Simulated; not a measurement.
An input for the program (HfO2 (P4_2/mnm)):

```yaml
crystal:
  lattice:
    - [4.81353299, 0.0, 0.0]
    - [0.0, 4.81353299, 0.0]
    - [0.0, 0.0, 3.20541541]
  atoms:
    - { symbol: Hf, position: [0.0, 0.0, 0.0] }
    - { symbol: Hf, position: [0.5, 0.5, 0.5] }
    - { symbol: O, position: [0.19495512, 0.80504488, 0.5] }
    - { symbol: O, position: [0.30504488, 0.30504488, 0.0] }
    - { symbol: O, position: [0.69495512, 0.69495512, 0.0] }
    - { symbol: O, position: [0.80504488, 0.19495512, 0.5] }
kpoints:
  mp_grid: { grid: [4, 4, 4] }
  band_path:
    path:
      - [0.0, 0.0, 0.0]
      - [0.0, 0.5, 0.0]
      - [0.5, 0.5, 0.0]
      - [0.0, 0.0, 0.5]
      - [0.0, 0.5, 0.5]
      - [0.5, 0.5, 0.5]
    npoints: 1
hamiltonian:
  xc: pbe0
  pseudopotentials: { kind: paw, paw: { folder: soft_1 } }
scf:
  occupations: { method: fixed }
  n_extra_bands: 6
output:
  eigenvalues: true
```

```sh
dft run input.yaml --threads 2 --pin off --max-ram 73728MiB --backend cuda --events-out ev --progress --plain --runs-dir out --devices 1 --max-vram 13GiB
```

**Question.** Estimate wall time and host memory on 1 × NVIDIA H100 80GB HBM3 (shared by 6 runs) with 2 threads of AMD EPYC 7R13 (Zen 3), shared host.

It took 19 s; on shared hardware allow 9.6 s to 38 s. Peak host memory was 1.4 GiB. The sizes that set the cost: 1439 plane waves a state, 18 irreducible k points and 17 SCF cycles.

Exact exchange couples every pair of k points and filled bands, so it costs far more than a semilocal run.

[Paths, hosts, dates, memory and timing lines, banners, echoed tables and standing remarks are left out of the program output.]

[Logs are printed without paths, hosts, clocks, repeated set-up lines and the standing remarks that a program may print on its own settings, such as how far it seeks lower states.]

[Runs of the session that timed out or met a known fault of the program may be left out.]

[Cells called generated may have been cut or substituted from an entry of the Crystallography Open Database or the Materials Project.]

[Hosts, paths, dates, database ids (printed as entryN), source tags and the programs' standing remarks are cut or masked in the printed files.]
